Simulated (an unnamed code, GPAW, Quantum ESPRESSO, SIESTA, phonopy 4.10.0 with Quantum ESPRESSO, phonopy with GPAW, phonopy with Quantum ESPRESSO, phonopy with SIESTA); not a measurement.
# Hf (Hafnium): modes at Γ in several programs

Wanted: relaxed cell and Γ modes of Hf (Hafnium), from more than one program.

Method: DFT LDA, scalar-relativistic, plane waves, JTH PAW pseudopotentials (first level), in Quantum ESPRESSO 7.5.

### 1. The structure

The structure is hexagonal, space group P6_3/mmc (No. 194). Conventional cell: a = 3.197 Å, b = 3.197 Å, c = 5.058 Å, α = 90.00°, β = 90.00°, γ = 120.00°. Hf has 12 Hf at 3.13 to 3.20 Å nearest.

Structure file:

```cif
data_structure
_symmetry_space_group_name_H-M 'P 1'
_symmetry_Int_Tables_number 1
_cell_length_a 3.1967
_cell_length_b 3.1967
_cell_length_c 5.0578
_cell_angle_alpha 90.000
_cell_angle_beta 90.000
_cell_angle_gamma 120.000
_cell_volume 44.76
loop_
_atom_site_label
_atom_site_type_symbol
_atom_site_fract_x
_atom_site_fract_y
_atom_site_fract_z
_atom_site_occupancy
Hf1 Hf 0.33333 0.66667 0.25000 1
Hf2 Hf 0.66667 0.33333 0.75000 1
```

### 2. A probe with smearing

A cheap run with smearing and empty bands tells whether the crystal has a gap, which sets the smearing width and the k meshes later on.

This step: DFT LDA, scalar-relativistic, plane waves, PAW; PAW set soft_1 (unnamed code).

The input, input.yaml:

```yaml
crystal:
  lattice:
    - [3.1967, 0.0, 0.0]
    - [-1.59835, 2.76842341, 0.0]
    - [0.0, 0.0, 5.0578]
  atoms:
    - { symbol: Hf, position: [0.33333333, 0.66666667, 0.25] }
    - { symbol: Hf, position: [0.66666667, 0.33333333, 0.75] }
kpoints:
  mp_grid: { grid: [6, 6, 4] }
hamiltonian:
  xc: lda
  pseudopotentials: { kind: paw, paw: { folder: soft_1 }, xc_functional: pbe }
scf:
  occupations: { method: gaussian, width: 0.1 }
output:
  forces: true
  stress: true
  eigenvalues: true
```

Started as:

```bash
> dft run input.yaml --threads 2 --pin off --max-ram 5120MiB --backend cpu --events-out ev --progress --plain --runs-dir out
```

Numbers of over 12 decimals in the logs are rounded to 6 here.

The log of the run:

```text
Engine: dft, aarch64-unknown-linux-gnu
Pseudopotentials: kind: paw
Pseudopotential: Hf, paw, valence charge 26, recommended cutoff 420 eV (normal), soft_1/Hf.paw
Functional definition: SPW92
  exchange = slater_x
  correlation = pw_c
Crystal: 2 atoms, lattice volume = 44.761 Å³
Basis set: ecut = 420 eV, 881 PW (Γ)
Bands: 32, of which v1, the nominal top of the filled ones, is band 26 counted from 1 (25 counted from 0)
Symmetry: 24 space group operations
Space group: P63/mmc (ITA 194), of the structure as read, at distance tolerance 3.6e-5 Å
k-points: 21 of 144
Non-local potential: Hf, projectors of the file, l = 0: 3, l = 1: 2, l = 2: 2, l = 3: 3
PAW form: soft (Blöchl's): semilocal exchange-correlation on the pseudo side does not see the compensation charge
PAW frozen core: Hf, regenerated for the run's functional, and the local potential with it (the file was generated under x = pbe(κ = 0.804, μ = 0.219515), c = pbe(β = 0.066725))
[...]
E_core_change = 4.914176  (= ΣΔE_core)
  E_smearing   = -0.017433  (= −TS)
  E_closure    = -0.000000  (closes the sum)
  Σ components = -30954.885466   (vs F -30954.885466, Δ=0.00e0)
--- Forces (eV/Å), atoms counted from 1 ---
  atom   1  Hf    -0.00000000    -0.00000000     0.00000000
  atom   2  Hf    -0.00000000     0.00000000     0.00000000
  max |Σ_I F_I| component: 7.40e-17 eV/Å
--- Stress (GPa, compression-positive) ---
       -7.783665      -0.000000       0.000000
        0.000000      -7.783665       0.000000
        0.000000       0.000000      -7.289229
  P = ⅓ Tr σ = -7.6189 GPa (-76.189 kbar)
--- Band table (eV; the first three rows and the last of 21) ---
  k-point 0: bands = [... 22 lower, 10.4604, 14.0921, 18.5756, 18.9186, 18.9186, 19.1983, 19.7286, 19.7286, ... 2 higher]
  k-point 1: bands = [... 22 lower, 11.0229, 13.7481, 17.9587, 18.7151, 18.7151, 18.7491, 19.3333, 19.3333, ... 2 higher]
  k-point 2: bands = [... 22 lower, 12.4394, 12.4394, 17.9502, 17.9502, 18.8023, 18.8023, 18.8023, 18.8023, ... 2 higher]
  k-point 20: bands = [... 22 lower, 16.0220, 16.0220, 16.3813, 16.3813, 17.6544, 17.6544, 20.2606, 20.2606, ... 2 higher]
[key lines of the parts left out:]
SCF converged after 8 iterations
Free energy (F): -30954.885466 eV
Fermi energy:    17.870130 eV
```

The job ended after 1.7 s (2 threads of Arm Neoverse V1, shared host; peak memory 0.29 GiB).

Numbers from this step:

| Item | Value |
| --- | --- |
| pressure | -7.619 GPa |
| volume per atom | 22.38 Å³ |
| gap on the k-mesh | 0 eV |

No gap opens on this mesh, so smearing is kept; the start stands at -7.6 GPa.

### 3. Relaxing the cell, Quantum ESPRESSO LDA

A level has its own equilibrium cell, which is sought here; levels that aren't relaxed below take the first one's cell. Plane waves with JTH PAW potentials: the basis doesn't move with the atoms and converges with the cutoff.

This step: DFT LDA, scalar-relativistic, plane waves, JTH PAW pseudopotentials (Quantum ESPRESSO 7.5).

The input, relax.py:

```python
import os
import numpy as np
from ase.io import read, write
from ase.calculators.espresso import Espresso, EspressoProfile
from ase.constraints import FixSymmetry
from ase.optimize import BFGS
from ase.filters import FrechetCellFilter

def calculator(label):
    return Espresso(profile=EspressoProfile(command='mpirun -n 2 pw.x -nk 2', pseudo_dir=os.path.abspath('pseudo')), directory=label,
                    pseudopotentials={'Hf': 'Hf.upf'}, kpts=(15, 15, 8),
                    input_data=dict(ecutwfc=54.0, ecutrho=270.0, occupations='smearing', smearing='fd', degauss=0.00735, conv_thr=1e-10,
                                    mixing_beta=0.7, electron_maxstep=200, tprnfor=True, tstress=True))

atoms = read('POSCAR')
atoms.set_constraint(FixSymmetry(atoms, symprec=1e-3))
atoms.calc = calculator('relax')
opt = BFGS(FrechetCellFilter(atoms), trajectory='relax.traj')
if not opt.run(fmax=0.002, steps=80):
    raise RuntimeError('relaxation not converged')
print('cell', atoms.cell.cellpar().round(4), 'volume per atom', round(atoms.get_volume() / len(atoms), 4))
```

The input, POSCAR:

```
Hf
 1.0000000000000000
     3.1966999999999999    0.0000000000000000    0.0000000000000000
    -1.5983499999999999    2.7684234100000000    0.0000000000000000
     0.0000000000000000    0.0000000000000000    5.0578000000000003
 Hf 
   2
Direct
  0.3333333300000000  0.6666666700000000  0.2500000000000000
  0.6666666700000001  0.3333333300000000  0.7500000000000000
```

Started as:

```bash
> python relax.py
```

The log of the run:

```text
[clock times left out]
Step          Energy          fmax
BFGS:    0   -18455.432070        1.078660
BFGS:    1   -18455.473195        0.737262
BFGS:    2   -18455.508973        0.071299
BFGS:    3   -18455.509103        0.022370
BFGS:    4   -18455.509117        0.019289
BFGS:    5   -18455.509159        0.000249
cell [  3.119    3.119    4.9467  90.      90.     120.    ] volume per atom 20.8376
```

Step by step:

| step | energy less that of the first step (eV) | volume (Å³) |
| --- | --- | --- |
| 1 | 0.0000 | 44.76 |
| 2 | -0.0411 | 43.75 |
| 3 | -0.0769 | 41.57 |
| 4 | -0.0770 | 41.68 |
| 5 | -0.0770 | 41.68 |
| 6 | -0.0771 | 41.68 |

| conventional cell, symmetrised | before | after | change |
| --- | --- | --- | --- |
| a (Å) | 3.197 | 3.119 | -2.4 % |
| b (Å) | 3.197 | 3.119 | -2.4 % |
| c (Å) | 5.058 | 4.947 | -2.2 % |
| volume (Å³/atom) | 22.38 | 20.84 | -6.9 % |

The relaxed structure:

```xyz
2
Lattice="3.1190 0.0000 0.0000 -1.5595 2.7011 0.0000 0.0000 0.0000 4.9467" Properties=species:S:1:pos:R:3 pbc="T T T"
Hf    0.0000    1.8008    1.2367
Hf    1.5595    0.9004    3.7100
```

Worked out from the results:

- volume per atom: 20.84 Å³

The cutoff is raised for this step, since the stress converges more slowly than the forces and a low one would shrink the cell.

### 4. Displaced cells, Quantum ESPRESSO LDA (own cell)

At the zone centre all cells move alike, so single atoms of the unit cell are moved, by 0.01 Å along the few directions that symmetry leaves unlike.

The input, forces.py:

```python
import os
import numpy as np
from ase.io import read, write
from ase.calculators.espresso import Espresso, EspressoProfile
from glob import glob

def calculator(label):
    return Espresso(profile=EspressoProfile(command='mpirun -n 2 pw.x -nk 2', pseudo_dir=os.path.abspath('pseudo')), directory=label,
                    pseudopotentials={'Hf': 'Hf.upf'}, kpts=(15, 15, 8),
                    input_data=dict(ecutwfc=40.0, ecutrho=200.0, occupations='smearing', smearing='fd', degauss=0.00735, conv_thr=1e-10,
                                    mixing_beta=0.7, electron_maxstep=200, tprnfor=True, tstress=False))

forces = []
for name in sorted(glob('POSCAR-*')):
    atoms = read(name, format='vasp')
    atoms.calc = calculator(name.replace('POSCAR', 'disp'))
    forces.append(atoms.get_forces())
    print(name, 'energy', round(atoms.get_potential_energy(), 6), 'eV  largest force', round(float(abs(forces[-1]).max()), 5), 'eV/A', flush=True)
np.save('forces.npy', np.array(forces))
```

The input, POSCAR:

```
Hf
 1.0000000000000000
     3.1189990182568215    0.0000000000000000    0.0000000000000000
    -1.5594995091284103    2.7011323841891315    0.0000000000000000
     0.0000000000000000    0.0000000000000000    4.9466999999999990
 Hf 
   2
Direct
  0.3333333333333334  0.6666666666666666  0.2500000000000000
  0.6666666666666667  0.3333333333333333  0.7500000000000000
```

The input, displace.py:

```python
import phonopy
from phonopy.interface.calculator import read_crystal_structure, write_supercells_with_displacements

cell, info = read_crystal_structure('POSCAR', interface_mode='vasp')
ph = phonopy.Phonopy(cell, supercell_matrix=[1, 1, 1], primitive_matrix='P')
ph.generate_displacements(distance=0.01)
write_supercells_with_displacements('vasp', ph.supercell, ph.supercells_with_displacements)
ph.save('phonopy_disp.yaml')
print(len(ph.supercells_with_displacements), 'displaced supercells of', len(ph.supercell), 'atoms')
```

Started as:

```bash
> python displace.py
> python forces.py
```

The log of the run:

```text
POSCAR-001 energy -18455.478366 eV  largest force 0.03696 eV/A
```

The largest force component is 0.037 eV/Å. The forces are taken at 40 Ry, well under the cutoff of the relaxation, so they carry a larger basis error.

### 5. Force constants by phonopy, Quantum ESPRESSO LDA (own cell)

Forces over shifts give the constants, symmetry fills in the rest, and the drift of the forces is removed so that the acoustic modes vanish at Γ.

The input, phonons.py:

```python
import numpy as np
import phonopy

ph = phonopy.load('phonopy_disp.yaml', produce_fc=False, is_nac=False)
f = np.load('forces.npy')
ph.forces = f - f.mean(axis=1, keepdims=True)
ph.produce_force_constants()
ph.symmetrize_force_constants()
ph.run_qpoints([[0, 0, 0]])
print('THz', np.round(ph.qpoints.frequencies[0], 3))
ph.set_irreps([0, 0, 0], degeneracy_tolerance=0.05)
ph.show_irreps()
```

Started as:

```bash
> python phonons.py
```

The log of the run:

```text
THz [0.    0.    0.    2.099 2.099 3.459]

-------------------------------
  Irreducible representations
-------------------------------
q-point: [0. 0. 0.]
Point group: 6/mmm
Point group at q-point: 6/mmm

Original rotation matrices:

     1         2         3         4         5         6
 --------  --------  --------  --------  --------  --------
  1  0  0  -1  0  0   1 -1  0  -1  1  0   0 -1  0   0  1  0
  0  1  0   0 -1  0   1  0  0  -1  0  0   1 -1  0  -1  1  0
  0  0  1   0  0 -1   0  0  1   0  0 -1   0  0  1   0  0 -1

     7         8         9        10        11        12
 --------  --------  --------  --------  --------  --------
 -1  0  0   1  0  0  -1  1  0   1 -1  0   0  1  0   0 -1  0
  0 -1  0   0  1  0  -1  0  0   1  0  0  -1  1  0   1 -1  0
  0  0  1   0  0 -1   0  0  1   0  0 -1   0  0  1   0  0 -1

    13        14        15        16        17        18
 --------  --------  --------  --------  --------  --------
  0 -1  0   0  1  0  -1  0  0   1  0  0  -1  1  0   1 -1  0
 -1  0  0   1  0  0  -1  1  0   1 -1  0   0  1  0   0 -1  0
  0  0 -1   0  0  1   0  0 -1   0  0  1   0  0 -1   0  0  1

    19        20        21        22        23        24
 --------  --------  --------  --------  --------  --------
  0  1  0   0 -1  0   1  0  0  -1  0  0   1 -1  0  -1  1  0
  1  0  0  -1  0  0   1 -1  0  -1  1  0   0 -1  0   0  1  0
  0  0 -1   0  0  1   0  0 -1   0  0  1   0  0 -1   0  0  1

Transformation matrix:

 1.000  0.000  0.000
 0.000  1.000  0.000
 0.000  0.000  1.000

Rotation matrices after transformation matrix:

     E         i        C6        S3        C3        S6
 --------  --------  --------  --------  --------  --------
  1  0  0  -1  0  0   1 -1  0  -1  1  0   0 -1  0   0  1  0
  0  1  0   0 -1  0   1  0  0  -1  0  0   1 -1  0  -1  1  0
  0  0  1   0  0 -1   0  0  1   0  0 -1   0  0  1   0  0 -1

    C2        sgh       C3        S6        C6        S3
 --------  --------  --------  --------  --------  --------
 -1  0  0   1  0  0  -1  1  0   1 -1  0   0  1  0   0 -1  0
  0 -1  0   0  1  0  -1  0  0   1  0  0  -1  1  0   1 -1  0
  0  0  1   0  0 -1   0  0  1   0  0 -1   0  0  1   0  0 -1

   C2''       sgv       C2'       sgd      C2''       sgv
 --------  --------  --------  --------  --------  --------
  0 -1  0   0  1  0  -1  0  0   1  0  0  -1  1  0   1 -1  0
 -1  0  0   1  0  0  -1  1  0   1 -1  0   0  1  0   0 -1  0
  0  0 -1   0  0  1   0  0 -1   0  0  1   0  0 -1   0  0  1

    C2'       sgd      C2''       sgv       C2'       sgd
 --------  --------  --------  --------  --------  --------
  0  1  0   0 -1  0   1  0  0  -1  0  0   1 -1  0  -1  1  0
  1  0  0  -1  0  0   1 -1  0  -1  1  0   0 -1  0   0  1  0
  0  0 -1   0  0  1   0  0 -1   0  0  1   0  0 -1   0  0  1

Character table:

  1 (  -0.000): Not found. Try adjusting tolerance value in IRREPS.
    ( 3,   0.0) ( 3, 180.0) ( 2,   0.0) ( 2, 180.0) ( 0,   0.0) ( 0,   0.0)
    ( 1, 180.0) ( 1,   0.0) ( 0,   0.0) ( 0,   0.0) ( 2,   0.0) ( 2, 180.0)
    ( 1, 180.0) ( 1,   0.0) ( 1, 180.0) ( 1,   0.0) ( 1, 180.0) ( 1,   0.0)
    ( 1, 180.0) ( 1,   0.0) ( 1, 180.0) ( 1,   0.0) ( 1, 180.0) ( 1,   0.0)

  4 (   2.099): E2g
    ( 2,   0.0) ( 2,   0.0) ( 1, 180.0) ( 1, 180.0) ( 1, 180.0) ( 1, 180.0)
    ( 2,   0.0) ( 2,   0.0) ( 1, 180.0) ( 1, 180.0) ( 1, 180.0) ( 1, 180.0)
    ( 0,   0.0) ( 0,   0.0) ( 0,   0.0) ( 0,   0.0) ( 0,   0.0) ( 0,   0.0)
    ( 0,   0.0) ( 0,   0.0) ( 0,   0.0) ( 0,   0.0) ( 0,   0.0) ( 0,   0.0)

  6 (   3.459): B1g
    ( 1,   0.0) ( 1,   0.0) ( 1, 180.0) ( 1, 180.0) ( 1,   0.0) ( 1,   0.0)
    ( 1, 180.0) ( 1, 180.0) ( 1,   0.0) ( 1,   0.0) ( 1, 180.0) ( 1, 180.0)
    ( 1, 180.0) ( 1, 180.0) ( 1,   0.0) ( 1,   0.0) ( 1, 180.0) ( 1, 180.0)
    ( 1,   0.0) ( 1,   0.0) ( 1, 180.0) ( 1, 180.0) ( 1,   0.0) ( 1,   0.0)
```

Numbers from this step:

- highest optical zone-centre mode (no LO-TO term): 115.4 cm⁻¹
- lowest optical zone-centre mode: 70 cm⁻¹

No LO-TO term; unit eigenvectors of the mass-weighted matrix. Modes at Γ:

| mode | frequency (cm⁻¹) |
| --- | --- |
| 1 | 0.0 |
| 2 | 0.0 |
| 3 | 0.0 |
| 4 | 70.0 |
| 5 | 70.0 |
| 6 | 115.4 |

Displacements in mode 4 (70.0 cm⁻¹), the largest set to 1:
```
Hf1  0.00  1.00  0.00
Hf2  0.00 -1.00  0.00
```

Displacements in mode 6 (115.4 cm⁻¹), the largest set to 1:
```
Hf1  0.00  0.00  1.00
Hf2  0.00  0.00 -1.00
```

The lowest optical mode at Γ lies at 70 cm⁻¹.

### 6. Relaxing the cell, GPAW LDA

A level has its own equilibrium cell, which is sought here; levels that aren't relaxed below take the first one's cell. Plane waves don't move with the atoms and converge with the cutoff; the PAW setups add fixed atomic parts.

This step: DFT LDA, scalar-relativistic, plane waves, GPAW PAW setups (GPAW 26.7.0).

The input, relax.py:

```python
import os
import numpy as np
from ase.io import read, write
from gpaw import GPAW, PW, FermiDirac
from ase.constraints import FixSymmetry
from ase.optimize import BFGS
from ase.filters import FrechetCellFilter

def calculator(label):
    return GPAW(mode=PW(650), xc='LDA', kpts={'size': (15, 15, 8), 'gamma': True}, occupations=FermiDirac(0.1),
                convergence={'forces': 1e-4, 'density': 1e-7}, maxiter=200, txt=label + '.txt')

atoms = read('POSCAR')
atoms.set_constraint(FixSymmetry(atoms, symprec=1e-3))
atoms.calc = calculator('relax')
opt = BFGS(FrechetCellFilter(atoms), trajectory='relax.traj')
if not opt.run(fmax=0.002, steps=80):
    raise RuntimeError('relaxation not converged')
print('cell', atoms.cell.cellpar().round(4), 'volume per atom', round(atoms.get_volume() / len(atoms), 4))
```

POSCAR is that of step 4.

Started as:

```bash
> mpirun -n 2 gpaw python relax.py
```

The log of the run:

```text
[clock times left out]
Step          Energy          fmax
BFGS:    0      -16.690536        0.057886
BFGS:    1      -16.690652        0.038760
BFGS:    2      -16.690743        0.003076
BFGS:    3      -16.690743        0.002840
BFGS:    4      -16.690744        0.000105
cell [  3.1231   3.1231   4.9514  90.      90.     120.    ] volume per atom 20.9128
cell [  3.1231   3.1231   4.9514  90.      90.     120.    ] volume per atom 20.9128
```

Step by step:

| step | energy less that of the first step (eV) | volume (Å³) |
| --- | --- | --- |
| 1 | 0.0000 | 41.68 |
| 2 | -0.0001 | 41.73 |
| 3 | -0.0002 | 41.82 |
| 4 | -0.0002 | 41.83 |
| 5 | -0.0002 | 41.83 |

| conventional cell, symmetrised | before | after | change |
| --- | --- | --- | --- |
| a (Å) | 3.119 | 3.123 | +0.1 % |
| b (Å) | 3.119 | 3.123 | +0.1 % |
| c (Å) | 4.947 | 4.951 | +0.1 % |
| volume (Å³/atom) | 20.84 | 20.91 | +0.4 % |

Final coordinates:

```xyz
2
Lattice="3.1231 0.0000 0.0000 -1.5616 2.7047 0.0000 0.0000 0.0000 4.9514" Properties=species:S:1:pos:R:3 pbc="T T T"
Hf    0.0000    1.8031    1.2378
Hf    1.5616    0.9016    3.7135
```

Numbers from this step:

| Quantity | Value |
| --- | --- |
| volume per atom | 20.91 Å³ |

Its volume is 0.4 % above that of the first level. The cutoff is raised for this step, since the stress converges more slowly than the forces and a low one would shrink the cell.

### 7. Displaced cells, GPAW LDA (own cell)

The input, forces.py:

```python
import os
import numpy as np
from ase.io import read, write
from gpaw import GPAW, PW, FermiDirac
from glob import glob
from ase.parallel import parprint, world

def calculator(label):
    return GPAW(mode=PW(600), xc='LDA', kpts={'size': (15, 15, 8), 'gamma': True}, occupations=FermiDirac(0.1),
                convergence={'forces': 1e-4, 'density': 1e-7}, maxiter=200, txt=label + '.txt')

forces = []
for name in sorted(glob('POSCAR-*')):
    atoms = read(name, format='vasp')
    atoms.calc = calculator(name.replace('POSCAR', 'disp'))
    forces.append(atoms.get_forces())
    parprint(name, 'energy', round(atoms.get_potential_energy(), 6), 'eV  largest force', round(float(abs(forces[-1]).max()), 5), 'eV/A', flush=True)
if world.rank == 0:
    np.save('forces.npy', np.array(forces))
```

The input, POSCAR:

```
Hf
 1.0000000000000000
     3.1231409236724024    0.0000000000000000    0.0000000000000000
    -1.5615704868362015    2.7047193650653405    0.0000000000000000
     0.0000000000000000    0.0000000000000000    4.9513968999999989
 Hf 
   2
Direct
  0.3333333333333333  0.6666666666666666  0.2500000000000000
  0.6666666666666665  0.3333333333333333  0.7500000000000000
```

displace.py is that of step 4.

Started as:

```bash
> python displace.py
> mpirun -n 2 gpaw python forces.py
```

The log of the run:

```text
POSCAR-001 energy -16.662453 eV  largest force 0.03719 eV/A
```

Worked out from the results:

- net force left over, by displaced cell: 0 eV/Å

The largest force component is 0.037 eV/Å.

(Part 1 of 2 ends here.)

[Host names and launcher messages were left out of these logs when they were recorded.]

[Logs are printed without paths, hosts, clocks, repeated set-up lines and the standing remarks that a program may print on its own settings, such as how far it seeks lower states.]

[Hosts, paths, dates, database ids (printed as entryN), source tags and the programs' standing remarks are cut or masked in the printed files.]
